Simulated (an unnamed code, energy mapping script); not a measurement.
# EuGe3Rh: energy mapping under PBEsol+U (3.96 eV), part 3 of 3

Aim: the exchange couplings of EuGe3Rh from the energies of a few collinear orders, and the ordering temperature that they give.

PBEsol with U = 3.96 eV on Eu f, ortho-atomic projectors; plane waves, U on orthogonalised atomic orbitals unless named otherwise, collinear spin, no spin–orbit coupling.

So far. Step 8 (Run 6 (compensated +−; cell C, 10 atoms)): The run ends antiferromagnetic, 2.15 meV a magnetic atom below the parallel order of its cell (energies taken at zero occupation width, not the printed F). Step 9 (Order 7: parallel, cell D of 15 atoms): The run ends ferromagnetic. For each magnetic atom its energy differs from the parallel run of the first cell by -0.42 meV, an error that one common reference would have brought in.

## 10. Order 8: uncompensated ++−, cell D of 15 atoms

This order reverses 0 of the 4 neighbours at 4.41 Å, 5.33 of the 8 neighbours at 5.92 Å and 0 of the 4 neighbours at 6.24 Å, counted for an average magnetic atom.

Contents of input.yaml:

```yaml
crystal:
  lattice:
    - [0.0, -4.40983394, 0.0]
    - [-4.40983394, 0.0, 0.0]
    - [2.20491697, 2.20491697, -15.10500573]
  atoms:
    - { symbol: Eu, position: [0.66601439, 0.66601439, 0.33202878], spin: 7.0 }
    - { symbol: Eu, position: [0.332681057, 0.332681057, 0.665362113], spin: 7.0 }
    - { symbol: Eu, position: [0.999347723, 0.999347723, 0.998695447], spin: -7.0 }
    - { symbol: Ge, position: [0.585243777, 0.085243777, 0.170487553] }
    - { symbol: Ge, position: [0.251910443, 0.751910443, 0.503820887] }
    - { symbol: Ge, position: [0.91857711, 0.41857711, 0.83715422] }
    - { symbol: Ge, position: [0.085243777, 0.585243777, 0.170487553] }
    - { symbol: Ge, position: [0.751910443, 0.251910443, 0.503820887] }
    - { symbol: Ge, position: [0.41857711, 0.91857711, 0.83715422] }
    - { symbol: Ge, position: [0.47115362, 0.47115362, 0.94230724] }
    - { symbol: Ge, position: [0.137820287, 0.137820287, 0.275640573] }
    - { symbol: Ge, position: [0.804486953, 0.804486953, 0.608973907] }
    - { symbol: Rh, position: [0.5504111, 0.5504111, 0.1008222] }
    - { symbol: Rh, position: [0.217077767, 0.217077767, 0.434155533] }
    - { symbol: Rh, position: [0.883744433, 0.883744433, 0.767488867] }
magnetization:
  spin_polarized: true
kpoints:
  mp_grid: { grid: [6, 6, 6] }
hamiltonian:
  xc: pbesol
  hubbard:
    sites:
      - { species: Eu, l: f, u_eff: 3.96 }
      - { site: 0, l: f, u_eff: 3.96, starting_ns: [{ spin: up, occupation_matrix: eu1_major }, { spin: down, occupation_matrix: eu1_minor }] }
      - { site: 1, l: f, u_eff: 3.96, starting_ns: [{ spin: up, occupation_matrix: eu1_major }, { spin: down, occupation_matrix: eu1_minor }] }
      - { site: 2, l: f, u_eff: 3.96, starting_ns: [{ spin: up, occupation_matrix: eu1_minor }, { spin: down, occupation_matrix: eu1_major }] }
    projectors: ortho-atomic
    occupation_matrices:
      eu1_major:
        matrix:
          - [0.976, 0.0, 0.0, 0.0, 0.0, 0.0, 0.0]
          - [0.0, 0.987, 0.0, 0.0, 0.0, -0.006, 0.0]
          - [0.0, 0.0, 0.987, 0.0, 0.0, 0.0, 0.006]
          - [0.0, 0.0, 0.0, 0.984, 0.0, 0.0, 0.0]
          - [0.0, 0.0, 0.0, 0.0, 0.977, 0.0, 0.0]
          - [0.0, -0.006, 0.0, 0.0, 0.0, 0.982, 0.0]
          - [0.0, 0.0, 0.006, 0.0, 0.0, 0.0, 0.982]
      eu1_minor:
        matrix:
          - [0.002, 0.0, 0.0, 0.0, 0.0, 0.0, 0.0]
          - [0.0, 0.002, 0.0, 0.0, 0.0, 0.0, 0.0]
          - [0.0, 0.0, 0.002, 0.0, 0.0, 0.0, 0.0]
          - [0.0, 0.0, 0.0, 0.003, 0.0, 0.0, 0.0]
          - [0.0, 0.0, 0.0, 0.0, 0.002, 0.0, 0.0]
          - [0.0, 0.0, 0.0, 0.0, 0.0, 0.002, 0.0]
          - [0.0, 0.0, 0.0, 0.0, 0.0, 0.0, 0.002]
scf:
  occupations: { method: fermi_dirac, width: 0.1 }
output:
  eigenvalues: true
```

Started as:

```console
$ dft run input.yaml --threads 4 --pin off --max-ram 8192MiB --backend cpu --events-out ev --progress --plain --runs-dir out
```

Numbers of over 12 decimals in the logs are rounded to 6 here.

What it wrote:

```text
[...]
Crystal: 15 atoms, lattice volume = 293.742 Å³
Basis set: ecut = 420 eV, 5803 PW (Γ)
Bands: 150, of which v1, the nominal top of the filled ones, is band 114 counted from 1 (113 counted from 0)
Symmetry: 8 space group operations
[...]
k-points: 30 of 216 (time reversal used)
[...]
Starting moments: Σ|m| = 21 μB on 3 of 15 sites
[...]
k-point 1 ↑: bands = [... 110 lower, 12.3394, 12.3877, 12.3877, 12.4071, 12.5471, 12.9136, 14.1179, 14.1179, ... 32 higher]
  k-point 2 ↑: bands = [... 110 lower, 12.3347, 12.3817, 12.3817, 12.4149, 12.4483, 13.0324, 14.2511, 14.2511, ... 32 higher]
  k-point 29 ↓: bands = [... 110 lower, 12.3237, 12.3351, 15.2252, 15.5991, 15.8251, 16.5765, 16.5969, 16.7651, ... 32 higher]
Occupation matrices written to <dir>
[key lines of the parts left out:]
SCF converged after 18 iterations
Magnetization: 6.9348 μB (117.4674 up, 110.5326 down)
Free energy (F): -83300.463808 eV
Fermi energy:    13.178006 eV
```

It took 2.9 min on 4 threads of Intel Xeon at 2.70GHz, shared host; peak memory 2.8 GiB; 11 min of CPU time.

The run ends ferrimagnetic, 2.74 meV a magnetic atom below the parallel order of its cell (energies taken at zero occupation width, not the printed F).

## 11. The fit

Each energy difference is a sum of couplings weighted by the pairs that the order reverses. A few near shells are fitted to the differences by least squares. Energies are those extrapolated to zero occupation width, not the free energies F.

The orders that converged (zero: parallel moments in the same cell):

| order | atoms | energy (meV a magnetic atom) | moments (μB) | moments kept as typed | opposed neighbours at 4.41, 5.92, 6.24 Å |
| --- | --- | --- | --- | --- | --- |
| parallel in cell A | 10 | 0.00 | 6.84 | yes | 0, 0, 0 |
| compensated +− in cell A | 10 | -3.27 | 6.85 | yes | 2, 4, 4 |
| parallel in cell B | 10 | 0.00 | 6.84 | yes | 0, 0, 0 |
| compensated +− in cell B | 10 | -4.16 | 6.85 | yes | 0, 8, 0 |
| parallel in cell C | 10 | 0.00 | 6.84 | yes | 0, 0, 0 |
| compensated +− in cell C | 10 | -2.15 | 6.85 | yes | 4, 4, 0 |
| parallel in cell D | 15 | 0.00 | 6.85 | yes | 0, 0, 0 |
| uncompensated ++− in cell D | 15 | -2.74 | 6.85 | yes | 0, 5.33, 0 |

Couplings from the energies, with E = −Σ J e·e over ordered pairs:

| pair | distance (Å) | neighbours | J (meV) |
| --- | --- | --- | --- |
| Eu–Eu | 4.41 | 4 | -0.00925 |
| Eu–Eu | 5.92 | 8 | -0.259 |
| Eu–Eu | 6.24 | 4 | -0.146 |

These orders cannot tell some unfitted shells from fitted ones: the value at 5.92 Å holds J(5.92) + 2 J(8.60); other unfitted shells add to the values wholly or in part. No temperature is drawn.

Limits of this fit: the parallel runs differ by 12 meV between cells, so mesh or basis is not converged.

## 12. Against another level

The first set of orders, under PBEsol+U (1.98 eV), took 75 min of CPU time summed over its finished orders (seed run apart), these 57 min.

| quantity | this set | first set |
| --- | --- | --- |
| J at 4.41 Å, meV | -0.00925 | 0.0451 |
| J at 5.92 Å, meV | -0.259 | -0.358 |
| J at 6.24 Å, meV | -0.146 | -0.287 |

The coupling that led in the first set goes from -0.358 to -0.259 meV.

## 13. Outcome

| Quantity | Value |
| --- | --- |
| lowest order tried | compensated +− in cell B |
| largest fitted value (a combination of shells), Eu–Eu at 5.92 Å | -0.259 meV |

Of the orders tried, EuGe3Rh prefers the order “compensated +− in cell B” under PBEsol+U (3.96 eV), with 0 of 4 neighbours at 4.41 Å, 8 of 8 neighbours at 5.92 Å and 0 of 4 neighbours at 6.24 Å opposed. The coupling at 5.92 Å is 0.72 times that of the first set, at 0.76 times the CPU time. The largest fitted value is -0.26 meV, at 5.92 Å. It is a combination of shells that these orders cannot split, so neither its size nor its sign can be laid on that pair alone. The orders also reverse pairs at 8.60 Å, which are not fitted, so the fitted values hold their part too. No fitted order reverses the pairs at 8.82 Å, so their coupling is unknown and is set to zero in the model. The 4 differences hold only 3 independent equations for a pair model, so the fit of 3 couplings has none to spare and its small miss tests the pair form alone. In the fitted orders moments change by up to 0.14 % against the parallel run of the same cell, so their size stays put. Every order is gapless on its mesh at this level. In a metal exchange reaches farther, and a short model of fixed moments is less apt. With a near shell that the orders cannot separate, no temperature is given. The fit is in doubt: the parallel runs differ by 12 meV between cells, so mesh or basis is not converged. The couplings are then rough, the small ones most of all.

[Logs and program files are shortened in this print: banners, set-up blocks, solver, clock and traceback lines can be left out without a mark of their own.]

[Logs are printed without paths, hosts, clocks, repeated set-up lines and the standing remarks that a program may print on its own settings, such as how far it seeks lower states.]

[Hosts, paths, dates, database ids (printed as entryN), source tags and the programs' standing remarks are cut or masked in the printed files.]

[Where a cell is said to come from a database of computed structures, the database is the Materials Project.]
